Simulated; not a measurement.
# LiVS2: parallel and opposed starts

Does LiVS2 prefer parallel or opposed moments?

Calculated with an electronic-structure code; PBEsol with U = 3.2 eV on V d; plane-wave spin-polarised DFT, collinear, PAW, self-consistent single point; PAW set soft_1.

## (1) The starting structure

The structure is trigonal, space group P-3m1 (No. 164). The conventional cell has a = 3.380 Å, b = 3.380 Å, c = 6.138 Å, α = 90.00°, β = 90.00°, γ = 120.00°. Li has 6 S at 2.54 Å nearest. V has 6 S at 2.43 Å nearest. Nearest to S lie 3 V at 2.43 Å and 3 Li at 2.54 Å. Farther neighbours and most contacts between anions are not listed.

## (2) Run 1 (ferro +)

The first start has every moment pointing the same way.

input.yaml reads:

```yaml
crystal:
  lattice:
    - [3.3803, 0.0, 0.0]
    - [-1.69015, 2.9274256724, 0.0]
    - [0.0, 0.0, 6.1381]
  atoms:
    - { symbol: Li, position: [0.0, 0.0, 0.5] }
    - { symbol: V, position: [0.0, 0.0, 0.0], spin: 2.0 }
    - { symbol: S, position: [0.3333333333, 0.6666666667, 0.235] }
    - { symbol: S, position: [0.6666666667, 0.3333333333, 0.765] }
magnetization:
  spin_polarized: true
kpoints:
  mp_grid: { grid: [10, 10, 6] }
hamiltonian:
  xc: pbesol
  hubbard:
    sites: [{ species: V, l: d, u_eff: 3.2 }]
    projectors: ortho-atomic
  pseudopotentials: { kind: paw, paw: { folder: soft_1 }, xc_functional: pbe }
scf:
  occupations: { method: fermi_dirac, width: 0.05 }
checkpoint:
  write: ground.run
  compress: false
  write_wavefunctions: false
  write_every: 100000
```

On the command line:

```sh
dft run input.yaml --threads 4 --pin off --max-ram 8192MiB --backend cpu --events-out ev --progress --plain --runs-dir out
```

Numbers of over 12 decimals in the logs are rounded to 6 here.

The log of the run:

```text
Engine: dft, aarch64-unknown-linux-gnu
Pseudopotentials: kind: paw
Pseudopotential: Li, paw, valence charge 3, recommended cutoff 420 eV (normal), soft_1/Li.paw
Pseudopotential: V, paw, valence charge 13, recommended cutoff 420 eV (normal), soft_1/V.paw
Pseudopotential: S, paw, valence charge 6, recommended cutoff 420 eV (normal), soft_1/S.paw
Functional definition: PBEsol
  exchange = pbesol_x
  correlation = pbesol_c
Crystal: 4 atoms, lattice volume = 60.740 Å³
Basis set: ecut = 420 eV, 1185 PW (Γ)
Bands: 19, of which v1, the nominal top of the filled ones, is band 14 counted from 1 (13 counted from 0)
Symmetry: 12 space group operations
Space group: P-3m1 (ITA 164), of the structure as read, at distance tolerance 3.9e-5 Å
Magnetic group: BNS 164.85 (UNI 1315), of the structure as read, at distance tolerance 3.9e-5 Å
k-points: 72 of 600
Non-local potential: Li, projectors of the file, l = 0: 3, l = 1: 2, l = 2: 1
Non-local potential: V, projectors of the file, l = 0: 3, l = 1: 2, l = 2: 3, l = 3: 1
Non-local potential: S, projectors of the file, l = 0: 2, l = 1: 2, l = 2: 1
PAW form: soft (Blöchl's): semilocal exchange-correlation on the pseudo side does not see the compensation charge
PAW frozen core: V, regenerated for the run's functional, and the local potential with it (the file was generated under x = pbe(κ = 0.804, μ = 0.219515), c = pbe(β = 0.066725))
PAW frozen core: S, regenerated for the run's functional, and the local potential with it (the file was generated under x = pbe(κ = 0.804, μ = 0.219515), c = pbe(β = 0.066725))
PAW one-centre angular grid: Li, 110 points (default); XC on 64 Gauss nodes
PAW one-centre angular grid: V, 590 points (default); XC on 64 Gauss nodes
PAW one-centre angular grid: S, 110 points (default); XC on 64 Gauss nodes
Initial density: superposition of atomic densities (chi_scale 0.1, normalization cell, long waves kept (reshape's long-wave potential 0.01 eV rms))
Starting moments: Σ|m| = 2 μB on 1 of 4 sites
Initial wavefunctions: pseudopotential atomic-orbital guess
Functional: x = pbesol(κ = 0.804, μ = 0.123457), c = pbesol(β = 0.046)
SCF iter   1: F=—  HF=-4859.550215 eV  |F-HF|=—  |Δ(HF+E_count)|=         —  Δρ=4.07e-2 (↑4.07e-2 ↓2.47e-2)  dr2=2.52e0  dr2_m=1.90e-1  M=2.016 μB ∫|m|=2.756 μB  β_m=1.00  ethr=3.10e-3  ⟨swp⟩=6.0  Hψ=14398  notcnv=0
preconditioner: auto → Kerker (q_TF=auto, 2.398 Å⁻¹)  [metal: Δε(μ)=0.002 eV  Ē_g=7.866 eV  σ=0.050 eV  W_gap=0.01  n_scr=22 (ndim 8)  ℏωp=20.2 eV  f_vac=0.000  D(μ)=4.13/eV (n_scr^D=36)]
spin=Collinear: Kerker preconditioning applied to the charge; magnetization (m = ρ↑ − ρ↓) channel mixes plain (no charge-response kernel on spin).
SCF iter   2: F=—  HF=-4859.682369 eV  |F-HF|=—  |Δ(HF+E_count)|=   1.32e-1  Δρ=1.26e-2 (↑1.22e-2 ↓1.26e-2)  dr2=3.15e-1  dr2_m=1.03e-2  M=2.000 μB ∫|m|=2.729 μB  β_m=0.30  ethr=3.10e-3  ⟨swp⟩=3.1  Hψ=5698  notcnv=0  defer=73
SCF iter   3: F=—  HF=-4859.766322 eV  |F-HF|=—  |Δ(HF+E_count)|=   8.40e-2  Δρ=9.59e-3 (↑9.59e-3 ↓8.62e-3)  dr2=1.42e-1  dr2_m=1.06e-2  M=2.000 μB ∫|m|=2.702 μB  β_m=0.30  ethr=1.12e-3  ⟨swp⟩=2.0  Hψ=3175  notcnv=0  defer=73
SCF iter   4: F=—  HF=-4859.812649 eV  |F-HF|=—  |Δ(HF+E_count)|=   4.63e-2  Δρ=8.44e-3 (↑8.44e-3 ↓3.77e-3)  dr2=4.68e-2  dr2_m=1.43e-2  M=2.000 μB ∫|m|=2.623 μB  β_m=0.30  ethr=5.08e-4  ⟨swp⟩=2.7  Hψ=4545  notcnv=0  defer=73
SCF iter   5: F=—  HF=-4859.857164 eV  |F-HF|=—  |Δ(HF+E_count)|=   4.45e-2  Δρ=4.38e-3 (↑4.38e-3 ↓3.09e-3)  dr2=3.78e-3  dr2_m=6.52e-3  M=2.000 μB ∫|m|=2.671 μB  β_m=1.00  ethr=1.67e-4  ⟨swp⟩=2.1  Hψ=3604  notcnv=0  defer=73
SCF iter   6: F=—  HF=-4859.897433 eV  |F-HF|=—  |Δ(HF+E_count)|=   4.03e-2  Δρ=3.74e-3 (↑3.74e-3 ↓9.20e-4)  dr2=3.29e-3  dr2_m=1.91e-3  M=2.000 μB ∫|m|=2.659 μB  β_m=0.30  ethr=1.35e-5  ⟨swp⟩=2.0  Hψ=5494  notcnv=0  defer=73
SCF iter   7: F=—  HF=-4859.929267 eV  |F-HF|=—  |Δ(HF+E_count)|=   3.18e-2  Δρ=4.35e-3 (↑4.35e-3 ↓1.84e-3)  dr2=1.40e-2  dr2_m=2.86e-3  M=2.000 μB ∫|m|=2.664 μB  β_m=1.00  ethr=1.18e-5  ⟨swp⟩=2.1  Hψ=4787  notcnv=0  defer=73
SCF iter   8: F=—  HF=-4859.955201 eV  |F-HF|=—  |Δ(HF+E_count)|=   2.59e-2  Δρ=3.96e-3 (↑3.96e-3 ↓9.41e-4)  dr2=3.48e-3  dr2_m=3.04e-3  M=2.000 μB ∫|m|=2.592 μB  β_m=0.30  ethr=1.18e-5  ⟨swp⟩=2.0  Hψ=5151  notcnv=0  defer=73
SCF iter   9: F=—  HF=-4859.985127 eV  |F-HF|=—  |Δ(HF+E_count)|=   2.99e-2  Δρ=5.29e-3 (↑5.29e-3 ↓1.47e-3)  dr2=1.01e-2  dr2_m=6.17e-3  M=2.000 μB ∫|m|=2.540 μB  β_m=0.30  ethr=1.18e-5  ⟨swp⟩=2.0  Hψ=4445  notcnv=0  defer=73
SCF iter  10: F=—  HF=-4860.027963 eV  |F-HF|=—  |Δ(HF+E_count)|=   4.28e-2  Δρ=1.10e-2 (↑1.10e-2 ↓9.59e-4)  dr2=5.79e-2  dr2_m=1.48e-2  M=2.000 μB ∫|m|=2.458 μB  β_m=0.30  ethr=1.18e-5  ⟨swp⟩=1.5  Hψ=3841  notcnv=0  defer=73
[...]
spin-set hold released at iteration 15 (site moments' squared step at or under half its running peak, from the soft ceiling on): the magnetisation degrees of freedom join the quasi-Newton model from the next iteration; the mixer history was flushed
[...]
SCF iter  18: F=—  HF=-4860.169817 eV  |F-HF|=—  |Δ(HF+E_count)|=   3.08e-3  Δρ=6.58e-4 (↑6.58e-4 ↓4.94e-4)  dr2=1.49e-4  dr2_m=9.52e-5  M=2.000 μB ∫|m|=2.242 μB  β_m=0.80  ethr=8.97e-6  ⟨swp⟩=2.2  Hψ=4121  notcnv=0  defer=73
SCF iter  19: F=—  HF=-4860.170179 eV  |F-HF|=—  |Δ(HF+E_count)|=   3.62e-4  Δρ=2.63e-4 (↑2.63e-4 ↓5.28e-5)  dr2=6.55e-5  dr2_m=8.90e-6  M=2.000 μB ∫|m|=2.229 μB  β_m=0.90  ethr=5.34e-7  ⟨swp⟩=2.0  Hψ=4756  notcnv=0  defer=73
SCF iter  20: F=—  HF=-4860.170188 eV  |F-HF|=—  |Δ(HF+E_count)|=   9.54e-6  Δρ=3.14e-5 (↑3.14e-5 ↓1.63e-5)  dr2=6.85e-7  dr2_m=2.19e-7  M=2.000 μB ∫|m|=2.227 μB  β_m=0.95  ethr=2.34e-7  ⟨swp⟩=2.4  Hψ=4068  notcnv=0  defer=73
SCF iter  21: F=—  HF=-4860.170189 eV  |F-HF|=—  |Δ(HF+E_count)|=   6.35e-7  Δρ=8.08e-6 (↑8.08e-6 ↓7.61e-6)  dr2=1.55e-7  dr2_m=2.77e-9  M=2.000 μB ∫|m|=2.226 μB  β_m=0.98  ethr=2.45e-9  ⟨swp⟩=2.4  Hψ=4785  notcnv=0  defer=73
SCF iter  22: F=-4860.170189 eV  HF=-4860.170189 eV  |F-HF|=4.00e-9  |Δ(HF+E_count)|=  3.05e-10  Δρ=1.41e-6 (↑1.41e-6 ↓8.81e-7)  dr2=7.79e-9  dr2_m=1.38e-10  M=2.000 μB ∫|m|=2.226 μB  ethr=3.57e-10  ⟨swp⟩=2.3  Hψ=5387  notcnv=0
SCF 1 converged in 22 iterations: F = -4860.170189 eV  dr2 = 7.79e-9
  greatest PAW one-centre occupation: 1.000 electrons in one spin orbital (limit 2), on the Li atom at site 0 (counted from 0), in its partial waves of l = 0
Symmetry: 4 space group operations
k-points: 172 of 600
Initial density: read from a saved state, or passed on in memory by an earlier SCF of this step, an earlier step, the calling program or the single point that the run made first
Starting moments: Σ|m| = 2 μB on 1 of 4 sites; this step starts from the density that it was given
Initial wavefunctions: those read from a saved state, or passed on in memory by an earlier step or the calling program
iter 1 solved again at ethr=2.71e-11 eV; its pass at ethr=3.57e-6 eV (dr2=7.59e-9 eV) is discarded
SCF iter   1: F=—  HF=-4860.170189 eV  |F-HF|=—  |Δ(HF+E_count)|=         —  Δρ=1.45e-6 (↑1.45e-6 ↓8.76e-7)  dr2=7.58e-9  dr2_m=1.48e-10  M=2.000 μB ∫|m|=2.226 μB  ethr=2.71e-11  ⟨swp⟩=1.0  Hψ=41586  notcnv=0
preconditioner: auto → Resta (q_TF=auto, 2.398 Å⁻¹)  ε∞=6.7  [insulator: Δε(μ)=0.449 eV  Ē_g=8.438 eV  σ=0.050 eV  W_gap=0.94  n_scr=22 (ndim 8)  ℏωp=20.2 eV  f_vac=0.000  D(μ)=0.00/eV (n_scr^D=0)  ε∞_Penn≈6.7]
spin=Collinear: Resta preconditioning applied to the charge; magnetization (m = ρ↑ − ρ↓) channel mixes plain (no charge-response kernel on spin).
SCF iter   2: F=—  HF=-4860.170189 eV  |F-HF|=—  |Δ(HF+E_count)|=   9.98e-8  Δρ=1.92e-5 (↑1.92e-5 ↓1.26e-5)  dr2=5.02e-7  dr2_m=2.26e-8  M=2.000 μB ∫|m|=2.227 μB  ethr=3.57e-6  ⟨swp⟩=1.0  Hψ=30805  notcnv=0
SCF iter   3: F=—  HF=-4860.170189 eV  |F-HF|=—  |Δ(HF+E_count)|=   7.48e-8  Δρ=3.45e-6 (↑3.45e-6 ↓2.20e-6)  dr2=4.14e-8  dr2_m=1.45e-9  M=2.000 μB ∫|m|=2.226 μB  ethr=3.57e-10  ⟨swp⟩=1.2  Hψ=14525  notcnv=0
SCF iter   4: F=-4860.170189 eV  HF=-4860.170189 eV  |F-HF|=2.37e-10  |Δ(HF+E_count)|=   2.53e-8  Δρ=3.16e-7 (↑3.16e-7 ↓2.21e-7)  dr2=3.05e-10  dr2_m=1.17e-11  M=2.000 μB ∫|m|=2.226 μB  ethr=1.74e-10  ⟨swp⟩=1.0  Hψ=14448  notcnv=0
an SCF along what the orbitals of the run's state read of its open shells (or to have them read: on a GPU, or by another smearing), with 8 of the crystal's symmetry operations given up (172 k-points in place of 72), reached no lower state that the run goes on to. This is no proof of a minimum
SCF converged after 22 iterations
Magnetization: 2.0000 μB (15.0000 up, 13.0000 down)
Absolute magnetization: 2.2276 μB (∫|ρ↑−ρ↓|, with the PAW one-centre terms)
Spin contamination: 0.0384 ħ² per cell (⟨S²⟩ above its minimum at these occupations)
Per-site moments (μB) at R_I (Å): [(0.00249186, 1.047996), (1.763262, 1.001065), (-0.044073, 1.001065), (-0.044073, 1.001065)]
Free energy (F): -4860.170189 eV
Harris-Foulkes:  -4860.170189 eV  (|F-HF|=4.00e-9)
Internal energy: -4860.170114 eV  (E = F + TS)
E sigma→0 (E₀):  -4860.170152 eV
Entropy (-TS):   -0.000075 eV (-0.019 meV/atom)
Fermi energy:    8.724535 eV
--- Per-component energies (eV) ---
  E_band       = -300.352178
  E_kinetic    = 526.560255
  E_local      = -2065.934383  (includes V_loc(G=0)·N_el)
  E_nonlocal   = 133.004415
  E_hartree    = 839.852390
  E_xc         = -300.946104
  E_vxc        = -324.132073  (∫ρ·V_xc dr)
  E_hubbard    = 2.008566  (on-site DFT+U / exact-exchange correction)
  E_vhub       = -1.741754  (the Hubbard potential's part of the band-sum identity)
  E_paw        = -2306.712037  (= ΣΔE_a)
  E_vpaw       = -247.818047  (= ΣTr[D̂ρ^β])
  E_aug_tail   = 0.001259  (compensation charges beyond the density's cutoff)
  E_ewald      = -1688.278053
  E_core_change = 0.273578  (= ΣΔE_core)
  E_smearing   = -0.000075  (= −TS)
  E_closure    = -0.000000  (closes the sum)
  Σ components = -4860.170189   (vs F -4860.170189, Δ=0.00e0)
Occupation matrices written to <dir>
```

Wall time 20 s (4 threads of Arm Neoverse V2, shared host); peak memory 1.1 GiB.

Reading the cycles: dr2 is the Hartree energy of the density residual (eV), the measure of convergence; HF is the Harris–Foulkes estimate of the energy, which meets the free energy F at convergence.

Site moment by atom:

```csv
atom,site moment (μB)
Li1,0.00
V2,1.76
S3,-0.04
S4,-0.04
```

The run ends ferromagnetic, with moments up to 1.76 μB.

## (3) Run 2 (antiferro q=(0,1/2,1/2) +−)

Wavevectors q are in fractions of the reciprocal vectors of the first cell as typed.

Opposed moments come next.

To compare like with like, the orbital state of the lowest run so far is carried over.

The cell is doubled to 8 atoms to hold this order.

input.yaml reads:

```yaml
crystal:
  lattice:
    - [3.3803, 0.0, 0.0]
    - [-3.3803, 5.8548513448, 0.0]
    - [-1.69015, 2.9274256724, 6.1381]
  atoms:
    - { symbol: Li, position: [0.0, 0.75, 0.5] }
    - { symbol: Li, position: [0.0, 0.25, 0.5] }
    - { symbol: V, position: [0.0, 0.0, 0.0], spin: 2.0 }
    - { symbol: V, position: [0.0, 0.5, 0.0], spin: -2.0 }
    - { symbol: S, position: [0.3333333333, 0.2158333334, 0.235] }
    - { symbol: S, position: [0.3333333333, 0.7158333334, 0.235] }
    - { symbol: S, position: [0.6666666667, 0.7841666666, 0.765] }
    - { symbol: S, position: [0.6666666667, 0.2841666666, 0.765] }
magnetization:
  spin_polarized: true
kpoints:
  mp_grid: { grid: [10, 5, 10] }
hamiltonian:
  xc: pbesol
  hubbard:
    occupation_matrices:
      a1_more:
        matrix:
          - [0.1643, 0.0, 0.0, 0.0, 0.0]
          - [0.0, 0.6004, 0.0, 0.0, -0.2887]
          - [0.0, 0.0, 0.6004, -0.2887, 0.0]
          - [0.0, 0.0, -0.2887, 0.7438, 0.0]
          - [0.0, -0.2887, 0.0, 0.0, 0.7438]
      a1_less:
        matrix:
          - [0.0859, 0.0, 0.0, 0.0, 0.0]
          - [0.0, 0.2094, 0.0, 0.0, 0.0888]
          - [0.0, 0.0, 0.2094, 0.0888, 0.0]
          - [0.0, 0.0, 0.0888, 0.1209, 0.0]
          - [0.0, 0.0888, 0.0, 0.0, 0.1209]
    sites:
      - { site: 2, l: d, u_eff: 3.2, starting_ns: [{ spin: up, occupation_matrix: a1_more }, { spin: down, occupation_matrix: a1_less }] }
      - { site: 3, l: d, u_eff: 3.2, starting_ns: [{ spin: up, occupation_matrix: a1_less }, { spin: down, occupation_matrix: a1_more }] }
    projectors: ortho-atomic
  pseudopotentials: { kind: paw, paw: { folder: soft_1 }, xc_functional: pbe }
scf:
  occupations: { method: fermi_dirac, width: 0.05 }
  lower_state_search: "off"
checkpoint:
  write: ground.run
  compress: false
  write_wavefunctions: false
  write_every: 100000
```

The log of the run:

```text
[...]
Crystal: 8 atoms, lattice volume = 121.480 Å³
Basis set: ecut = 420 eV, 2377 PW (Γ)
Bands: 38, of which v1, the nominal top of the filled ones, is band 28 counted from 1 (27 counted from 0)
Symmetry: 4 space group operations
[...]
k-points: 141 of 500
[...]
Starting moments: Σ|m| = 4 μB on 2 of 8 sites
Starting magnetic order: antiferromagnet; a translation exchanges its spin sublattices: spin-degenerate at every k-point
[...]
SCF iter   1: F=—  HF=-9720.194601 eV  |F-HF|=—  |Δ(HF+E_count)|=         —  Δρ=3.59e-2 (↑3.59e-2 ↓3.59e-2)  dr2=3.13e0  dr2_m=5.55e-1  M=0.000 μB ∫|m|=4.482 μB  β_m=1.00  ethr=3.10e-3  ⟨swp⟩=7.5  Hψ=24728  notcnv=0  defer=45
[...]
SCF iter  12: F=—  HF=-9720.386380 eV  |F-HF|=—  |Δ(HF+E_count)|=   1.05e-3  Δρ=8.98e-4 (↑8.98e-4 ↓8.98e-4)  dr2=7.25e-4  dr2_m=4.93e-4  M=0.000 μB ∫|m|=4.356 μB  β_m=0.30  ethr=1.24e-7  ⟨swp⟩=2.0  Hψ=7885  notcnv=0  defer=279
[...]
spin-set hold released at iteration 12 (site moments contracting): the magnetisation degrees of freedom join the quasi-Newton model from the next iteration; the mixer history was flushed
SCF iter  13: F=—  HF=-9720.387071 eV  |F-HF|=—  |Δ(HF+E_count)|=   6.91e-4  Δρ=7.76e-4 (↑7.76e-4 ↓7.76e-4)  dr2=4.48e-4  dr2_m=3.67e-4  M=0.000 μB ∫|m|=4.354 μB  β_m=0.46  ethr=1.24e-7  ⟨swp⟩=2.0  Hψ=8883  notcnv=0  defer=279
[...]
SCF iter  22: F=-9720.397350 eV  HF=-9720.397350 eV  |F-HF|=2.00e-8  |Δ(HF+E_count)|=   7.89e-7  Δρ=3.41e-6 (↑3.41e-6 ↓3.41e-6)  dr2=1.53e-8  dr2_m=6.08e-9  M=0.000 μB ∫|m|=4.358 μB  ethr=1.79e-10  ⟨swp⟩=4.0  Hψ=15085  notcnv=0
SCF 1 converged in 22 iterations: F = -9720.397350 eV  dr2 = 1.53e-8
[...]
SCF converged after 22 iterations
Magnetization: 0.0000 μB (28.0000 up, 28.0000 down)
Absolute magnetization: 4.3546 μB (∫|ρ↑−ρ↓|, with the PAW one-centre terms)
[...]
Per-site moments (μB) at R_I (Å): [(-7.694185717816918e-18, 1.047996), (6.566557747880206e-18, 1.047996), (1.697016, 1.001065), (-1.697016, 1.001065), (0.021681, 1.001065), (-0.021681, 1.001065), (0.021681, 1.001065), (-0.021681, 1.001065)]
Free energy (F): -9720.397350 eV
[...]
Internal energy: -9720.397242 eV  (E = F + TS)
E sigma→0 (E₀):  -9720.397296 eV
Entropy (-TS):   -0.000108 eV (-0.013 meV/atom)
Fermi energy:    8.698780 eV
[...]
--- Specified on-site occupations, and those of the state reported ---
  electrons in the specified blocks: 7.1984 specified, 7.2049 found
  site 3 (l=d) ↓: largest change of an orbital's occupation 0.1884; electrons 2.8527 specified, 2.8123 found; spectral distance 0.0233
  site 2 (l=d) ↑: largest change of an orbital's occupation 0.1884; electrons 2.8527 specified, 2.8123 found; spectral distance 0.0233
[...]
Occupation matrices written to <dir>
```

It took 18 s on 4 threads; peak memory 1.2 GiB.

Site moment by atom:

```csv
atom,site moment (μB)
Li1,0.00
Li2,0.00
V3,1.70
V4,-1.70
S5,0.02
S6,-0.02
S7,0.02
S8,-0.02
```

The run ends antiferromagnetic, with moments up to 1.70 μB, 7.12 meV an atom below the first run in free energy.

## (4) Start 3: antiferro q=(0,0,1/2) +−

The density is converged from the given moments; the state reached depends on that start.

To compare like with like, the orbital state of the lowest run so far is carried over.

The cell is doubled to 8 atoms to hold this order.

This run holds the same structure in another cell (b 6.761 → 3.380 Å, c 7.007 → 12.276 Å, α 61.2 → 90.0°, β 104.0 → 90.0°).

input.yaml reads:

```yaml
crystal:
  lattice:
    - [3.3803, 0.0, 0.0]
    - [-1.69015, 2.9274256724, 0.0]
    - [0.0, 0.0, 12.2762]
  atoms:
    - { symbol: Li, position: [0.0, 0.0, 0.25] }
    - { symbol: Li, position: [0.0, 0.0, 0.75] }
    - { symbol: V, position: [0.0, 0.0, 0.0], spin: 2.0 }
    - { symbol: V, position: [0.0, 0.0, 0.5], spin: -2.0 }
    - { symbol: S, position: [0.3333333333, 0.6666666667, 0.1175] }
    - { symbol: S, position: [0.3333333333, 0.6666666667, 0.6175] }
    - { symbol: S, position: [0.6666666667, 0.3333333333, 0.3825] }
    - { symbol: S, position: [0.6666666667, 0.3333333333, 0.8825] }
magnetization:
  spin_polarized: true
kpoints:
  mp_grid: { grid: [10, 10, 3] }
hamiltonian:
  xc: pbesol
  hubbard:
    occupation_matrices:
      a1_more:
        matrix:
          - [0.1877, 0.0, -0.0892, 0.1467, 0.0]
          - [0.0, 0.6133, 0.0, 0.0, -0.2941]
          - [-0.0892, 0.0, 0.5831, -0.2759, 0.0]
          - [0.1467, 0.0, -0.2759, 0.6987, 0.0]
          - [0.0, -0.2941, 0.0, 0.0, 0.7295]
      a1_less:
        matrix:
          - [0.1001, 0.0, -0.0073, -0.0081, 0.0]
          - [0.0, 0.2342, 0.0, 0.0, 0.0924]
          - [-0.0073, 0.0, 0.2124, 0.0874, 0.0]
          - [-0.0081, 0.0, 0.0874, 0.1237, 0.0]
          - [0.0, 0.0924, 0.0, 0.0, 0.1197]
    sites:
      - { site: 2, l: d, u_eff: 3.2, starting_ns: [{ spin: up, occupation_matrix: a1_more }, { spin: down, occupation_matrix: a1_less }] }
      - { site: 3, l: d, u_eff: 3.2, starting_ns: [{ spin: up, occupation_matrix: a1_less }, { spin: down, occupation_matrix: a1_more }] }
    projectors: ortho-atomic
  pseudopotentials: { kind: paw, paw: { folder: soft_1 }, xc_functional: pbe }
scf:
  occupations: { method: fermi_dirac, width: 0.05 }
  lower_state_search: "off"
checkpoint:
  write: ground.run
  compress: false
  write_wavefunctions: false
  write_every: 100000
```

The log of the run:

```text
Warning: crystal.symmetry: narrowed to the stabiliser of the occupation matrices — unitary ops 12 → 4, anti-unitary 12 → 4; lowered by the specified shells (site 2, l: d), (site 3, l: d); largest admitted image defect 2.2e-16, smallest excluded 2.2e-1 — at a splitting's scale: the group the occupation matrices' own texture admits
[...]
Crystal: 8 atoms, lattice volume = 121.480 Å³
[...]
Free energy (F): -9720.339517 eV
[...]
Internal energy: -9720.339484 eV  (E = F + TS)
E sigma→0 (E₀):  -9720.339501 eV
Entropy (-TS):   -0.000032 eV (-0.004 meV/atom)
Fermi energy:    8.803509 eV
[...]
--- Specified on-site occupations, and those of the state reported ---
  electrons in the specified blocks: 7.2048 specified, 7.1983 found
[...]
Occupation matrices written to <dir>
[key lines of the parts left out:]
SCF converged after 17 iterations
Magnetization: 0.0000 μB (28.0000 up, 28.0000 down)
```

It took 8.6 s on 4 threads; peak memory 0.88 GiB.

Site moment by atom:

```csv
atom,site moment (μB)
Li1,0.00
Li2,0.00
V3,1.76
V4,-1.76
S5,-0.04
S6,0.04
S7,0.04
S8,-0.04
```

The run ends antiferromagnetic, with moments up to 1.76 μB, 0.108 meV an atom above the first run in free energy.

(Part 1 of 2 ends here.)

[Logs and program files are shortened in this print: banners, set-up blocks, solver, clock and traceback lines can be left out without a mark of their own.]

[Logs are printed without paths, hosts, clocks, repeated set-up lines and the standing remarks that a program may print on its own settings, such as how far it seeks lower states.]

[Hosts, paths, dates, database ids (printed as entryN), source tags and the programs' standing remarks are cut or masked in the printed files.]

[Where a cell is said to come from a database of computed structures, the database is the Materials Project.]
